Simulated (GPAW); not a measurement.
An input for GPAW 26.7.0 (KI (Fm-3m)):

```python
import json
import numpy as np
from gpaw.mpi import world
from gpaw.response.g0w0 import G0W0

gw = G0W0('full.gpw',
    filename='gw',
    kpts=[0],
    bands=(6, 10),
    ecut=175,
    nbands=463,
    integrate_gamma='WS',
    ppa=True)
gw.calculate()
res = {mode: {k: v for k, v in r.items() if k != 'sigma_eskwn'}
       for mode, r in gw.all_results.items()}

if world.rank == 0:
    with open('result.json', 'w') as f:
        json.dump(res, f, default=lambda x: x.tolist())
```

```sh
mpirun -n 4 gpaw python run.py
```

The stored states that it reads are on a 4×4×4 mesh. The structure is cubic, space group Fm-3m (No. 225). The conventional cell has a = 7.066 Å, b = 7.066 Å, c = 7.066 Å, α = 90.00°, β = 90.00°, γ = 90.00°. Nearest to K lie 6 I at 3.53 Å. Nearest to I lie 6 K at 3.53 Å. Farther neighbours and most contacts between anions are not listed.

Q: How long will it take on 4 MPI ranks of Intel Xeon 6975P-C (Granite Rapids), shared host, and how much memory?

It took 3.6 min; on shared hardware allow 1.8 min to 7.2 min. Peak host memory was 1.8 GiB.

The screening grows as filled bands × empty bands × pairs of k points, times the square of the screening basis for the matrix.

[Paths, hosts, dates, memory and timing lines, banners, echoed tables and standing remarks are left out of the program output.]

[Logs are printed without paths, hosts, clocks, repeated set-up lines and the standing remarks that a program may print on its own settings, such as how far it seeks lower states.]

[Runs of the session that timed out or met a known fault of the program may be left out.]

[Hosts, paths, dates, database ids (printed as entryN), source tags and the programs' standing remarks are cut or masked in the printed files.]
